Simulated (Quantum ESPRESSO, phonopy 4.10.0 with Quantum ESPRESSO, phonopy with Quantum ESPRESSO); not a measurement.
# PrP (Fm-3m): two roads to the force constants, part 2 of 2

Aim: phonons of PrP (Fm-3m) by perturbation theory and by displaced supercells.

Quantum ESPRESSO 7.5; DFT PBEsol, scalar-relativistic, plane waves, PseudoDojo norm-conserving, 4f in core pseudopotentials.

So far. Step 8 (Density of states): At 300 K the heat capacity has reached 94 % of the Dulong-Petit value. Step 9 (Modes with the sum rule): The rule moves no optical mode by more than 0.2 cm⁻¹. The relaxed cell has a = 5.865 Å (conventional setting).

## 15. From forces to phonons

Forces over shifts give the constants, and symmetry fills in the rest; only wavevectors that fit the supercell are exact.

This step: DFT PBEsol, scalar-relativistic, plane waves, PseudoDojo norm-conserving, 4f in core pseudopotentials (phonopy 4.10.0 with Quantum ESPRESSO 7.5).

The input, phonons.py:

```python
import numpy as np
from ase.io import read
from phonopy import Phonopy
from phonopy.structure.atoms import PhonopyAtoms

cell = PhonopyAtoms(symbols=['Pr', 'P'],
                    cell=[[-2.93262687, 0.0, 2.93262687], [0.0, 2.93262687, 2.93262687], [-2.93262687, 2.93262687, 0.0]],
                    scaled_positions=[[0.5, 0.5, 0.5], [0.0, 0.0, 0.0]])
ph = Phonopy(cell, supercell_matrix=np.diag([2, 2, 2]), primitive_matrix=np.eye(3))
ph.generate_displacements(distance=0.03)
n = len(ph.supercells_with_displacements)
print('displaced supercells:', n, 'of', len(ph.supercell), 'atoms')
forces = np.array([read(f'disp-{i + 1:03d}.out', format='espresso-out').get_forces() for i in range(n)])
ph.forces = forces - forces.mean(axis=1, keepdims=True)
ph.produce_force_constants()
ph.symmetrize_force_constants()
ph.run_mesh([2, 2, 2], is_gamma_center=True)
m = ph.get_mesh_dict()
for q, w, f in zip(m['qpoints'], m['weights'], m['frequencies']):
    print('q', np.round(q, 4), 'weight', w, 'THz', np.round(f, 3))
ph.run_mesh([15, 15, 15], is_gamma_center=True)
ph.run_thermal_properties(temperatures=[100, 300, 600, 900], cutoff_frequency=0.05)
for t, F, S, C in zip(*ph.thermal_properties.thermal_properties):
    print(f'T {t:.0f} K  F {F:.3f} kJ/mol  S {S:.3f} J/K/mol  Cv {C:.3f} J/K/mol')
```

Launch:

```
$ python phonons.py
```

Read from the output:

```
mean frequency                                                     : 177 cm⁻¹
logarithmic mean frequency                                         : 163.2 cm⁻¹
lowest frequency on the path                                       : 0 cm⁻¹
highest optical zone-centre mode (no LO-TO term)                   : 206.2 cm⁻¹
lowest optical zone-centre mode                                    : 206.2 cm⁻¹
lowest mode on the q mesh (acoustic ones at the zone centre apart) : 97.24 cm⁻¹
zero-point energy per atom                                         : 32.91 meV
vibrational entropy at 300 K                                       : 31.91 J/(mol atoms K)
```

No LO-TO term; unit eigenvectors of the mass-weighted matrix. The modes at Γ (shares of kinetic energy by element, %):

```tsv
mode	frequency (cm⁻¹)	symmetry	Pr %	P %
1	0.0	T1u	82	18
2	0.0	T1u	82	18
3	0.0	T1u	82	18
4	206.2	T1u	18	82
5	206.2	T1u	18	82
6	206.2	T1u	18	82
```

Frequencies (cm⁻¹) at each irreducible wavevector; negative means imaginary. Frequencies by wavevector:

```tsv
q (fractions)	star	mode 1	mode 2	mode 3	mode 4	mode 5	mode 6
0 0 0	1	0	0	0	206.2	206.2	206.2
-0.5 0 0	4	108.6	108.6	169.9	241.1	241.1	290.1
-0.5 -0.5 0	3	97.24	97.24	128.5	216.3	216.3	251.4
```

Phonopy, no LO-TO term. The phonon branches at the labelled points (cm⁻¹):

```tsv
point	branch 1	branch 2	branch 3	branch 4	branch 5	branch 6
Γ	0	0	0	206	206	206
halfway	84	84	120	226	226	235
X	97	97	128	216	216	252
halfway	99	108	128	218	224	253
U	103	128	128	223	241	256
jump to K	103	128	128	223	241	256
halfway	90	97	134	221	239	252
Γ	0	0	0	206	206	206
halfway	81	81	124	223	223	250
L	109	109	170	241	241	290
halfway	108	116	152	232	245	271
W	120	122	122	224	248	248
halfway	107	110	128	220	229	253
X	97	97	128	216	216	252
```

Phonopy on the run's constants, 17x17x17 mesh, Gaussian sigma 2.3 cm-1. Phonon density of states against wavenumber; read off at these points; values in 1/cm⁻¹/cell:

```tsv
wavenumber (cm⁻¹)	P	Pr
-10.0	0	0
0.0	2.0e-5	9.0e-5
10.0	0	0
20.0	6.0e-5	3.1e-4
30.0	3.0e-5	1.6e-4
40.0	3.0e-4	0.00162
50.0	2.0e-4	0.0012
60.0	5.5e-4	0.00368
70.0	8.1e-4	0.00643
80.0	0.001	0.0101
90.0	0.00127	0.0174
100.0	0.00304	0.0570
106.0	0.00264	0.0948
110.0	0.00179	0.0641
120.0	0.00134	0.0334
130.0	0.00123	0.0329
140.0	7.7e-4	0.0264
150.0	3.9e-4	0.0195
160.0	1.6e-4	0.0101
170.0	1.0e-5	0.00152
180.0	0	0
190.0	0	0
200.0	9.5e-6	0
210.0	0.00570	9.6e-4
220.0	0.0411	0.00319
226.1	0.0986	0.00463
230.0	0.0744	0.00332
240.0	0.0533	0.00219
250.0	0.0427	0.00166
260.0	0.0315	6.5e-4
270.0	0.0166	2.1e-4
280.0	0.00880	6.1e-5
290.0	0.00146	5.0e-7
300.0	0	0
```

Harmonic thermodynamic functions per atom, summed over the density of states scaled to three modes an atom; melting is ignored. Thermodynamic functions:

```tsv
T (K)	F_vib (meV/atom)	S (J/mol-atom/K)	C_V (J/mol-atom/K)
0	32.91	0	0
50	32.57	2.537	6.221
100	29.43	9.817	15.01
200	12.16	22.77	21.55
300	-16.44	31.91	23.33
400	-53.19	38.73	24.01
500	-96.22	44.12	24.34
600	-144.3	48.58	24.52
700	-196.7	52.37	24.63
800	-252.7	55.66	24.71
900	-311.9	58.58	24.76
1000	-374	61.19	24.79
```

The path and the densities of states were interpolated afterwards from the same force constants.

## 16. Side by side: QE ph.x and QE displaced cells

Numbers from this step:

| Quantity | Value |
| --- | --- |
| root-mean-square difference | 0.21 cm⁻¹ |
| largest difference | 0.32 cm⁻¹ |
| root-mean-square difference on the path | 0.1 cm⁻¹ |
| largest difference on the path | 0.2 cm⁻¹ |

The 12 of 15 modes that differ most. Frequencies side by side:

```tsv
q (reciprocal lattice)	mode	QE ph.x (cm⁻¹)	QE displaced cells (cm⁻¹)
0 0 0	4	205.8	206.2
0 0 0	5	205.8	206.2
0 0 0	6	205.8	206.2
0 0 -0.5	1	108.5	108.6
0 0 -0.5	2	108.5	108.6
0 0 -0.5	4	240.8	241.1
0 0 -0.5	5	240.8	241.1
0 0 -0.5	6	289.9	290.1
0 -0.5 -0.5	1	97.14	97.24
0 -0.5 -0.5	4	216	216.3
0 -0.5 -0.5	5	216	216.3
0 -0.5 -0.5	6	251.2	251.4
```

The two runs side by side. Further quantities:

```tsv
quantity	QE ph.x	QE displaced cells
CPU time (s, shared host)	1500	3200
```

The interpolated bands of the two lie on top of each other.

At the solved wavevectors the largest difference (acoustic modes at Γ apart) is 0.1 % of the highest mode.

## 17. Outcome

* space group after relaxation: Fm-3m
* volume per atom: 25.2 Å³
* highest optical zone-centre mode (no LO-TO term): 206.0 cm⁻¹
* q mesh: 2×2×2
* lowest mode on the q mesh (acoustic ones at the zone centre apart): 97.1 cm⁻¹
* zero-point energy per atom: 32.9 meV
* heat capacity at 300 K: 23.3 J/(mol atoms K)
* vibrational entropy at 300 K: 31.9 J/(mol atoms K)
* imaginary modes on the q mesh: none

QE ph.x and QE displaced cells agree to 0.32 cm⁻¹ (0.1 % of the highest mode compared) on all solved modes but the acoustic ones at Γ, without the LO-TO term. PrP (Fm-3m) is dynamically stable on the 2×2×2 mesh; its spectrum reaches 290 cm⁻¹. At the PBEsol level the optical modes of PrP (Fm-3m) at the zone centre lie at 206 cm⁻¹. QE ph.x took 2.1 times less CPU time on a shared host, ground state included. These are harmonic frequencies at zero temperature: anharmonic shifts and linewidths and thermal expansion are left out. Spin-orbit coupling is left out, which can matter for the heavy elements here. In a metal the frequencies hang on the k mesh and the smearing, most of all near Kohn anomalies. The 4f electrons are frozen in the core as for a trivalent ion, in files made for PBE, so their moments and any magnetic order are left out. The relaxation ran at 44 Ry, under the 48 Ry recommended for these files; the stress of so short a basis can leave the cell about one per cent too small. The q mesh stands for a supercell only 8.3 Å across, so branches between the solved wavevectors are rough.

Measured cost of this study's runs, whether or not they are used above (PBEsol, PrP, cutoff 44 Ry), on shared hosts:

| program | run | atoms | k-mesh | q-mesh | supercell | hardware | runs | wall time |
| --- | --- | --- | --- | --- | --- | --- | --- | --- |
| Quantum ESPRESSO's pw.x | SCF | 2 | 6×6×6 | – | – | 4 MPI ranks of Arm Neoverse V1 | 1 | 2.6 s |
| Quantum ESPRESSO's pw.x | cell relaxation | 2 | 10×10×10 | – | – | 4 MPI ranks of Arm Neoverse V1 | 1 | 26 s |
| Quantum ESPRESSO's pw.x | SCF | 2 | 10×10×10 | – | – | 4 MPI ranks of Arm Neoverse V1 | 1 | 6.8 s |
| Quantum ESPRESSO's ph.x | phonons by linear response | 2 | 10×10×10 | 2×2×2 | – | 4 MPI ranks of Arm Neoverse V1 | 1 | 6.3 min |
| Quantum ESPRESSO's q2r.x | real-space force constants | 2 | 10×10×10 | 2×2×2 | – | 1 thread of Arm Neoverse V1 | 1 | 0.47 s |
| Quantum ESPRESSO's matdyn.x | phonon dispersion | 2 | 10×10×10 | 2×2×2 | – | 1 thread of Arm Neoverse V1 | 3 | 0.48 s each |
| Quantum ESPRESSO's matdyn.x | phonon density of states | 2 | 10×10×10 | 2×2×2 | – | 1 thread of Arm Neoverse V1 | 1 | 2 s |
| Quantum ESPRESSO's dynmat.x | zone-centre modes, IR and Raman | 2 | 10×10×10 | – | – | 1 thread of Arm Neoverse V1 | 2 | 0.47 s each |
| Quantum ESPRESSO's pw.x | SCF | 16 in the unit cell | 5×5×5 | – | 2×2×2 | 1 thread of Arm Neoverse V1 | 2 | 26 to 28 min each |

Each time is that of one step. Some steps read the files of earlier runs, which need not all be listed here.

[Host names and launcher messages were left out of these logs when they were recorded.]

[Logs are printed without paths, hosts, clocks, repeated set-up lines and the standing remarks that a program may print on its own settings, such as how far it seeks lower states.]

[Hosts, paths, dates, database ids (printed as entryN), source tags and the programs' standing remarks are cut or masked in the printed files.]
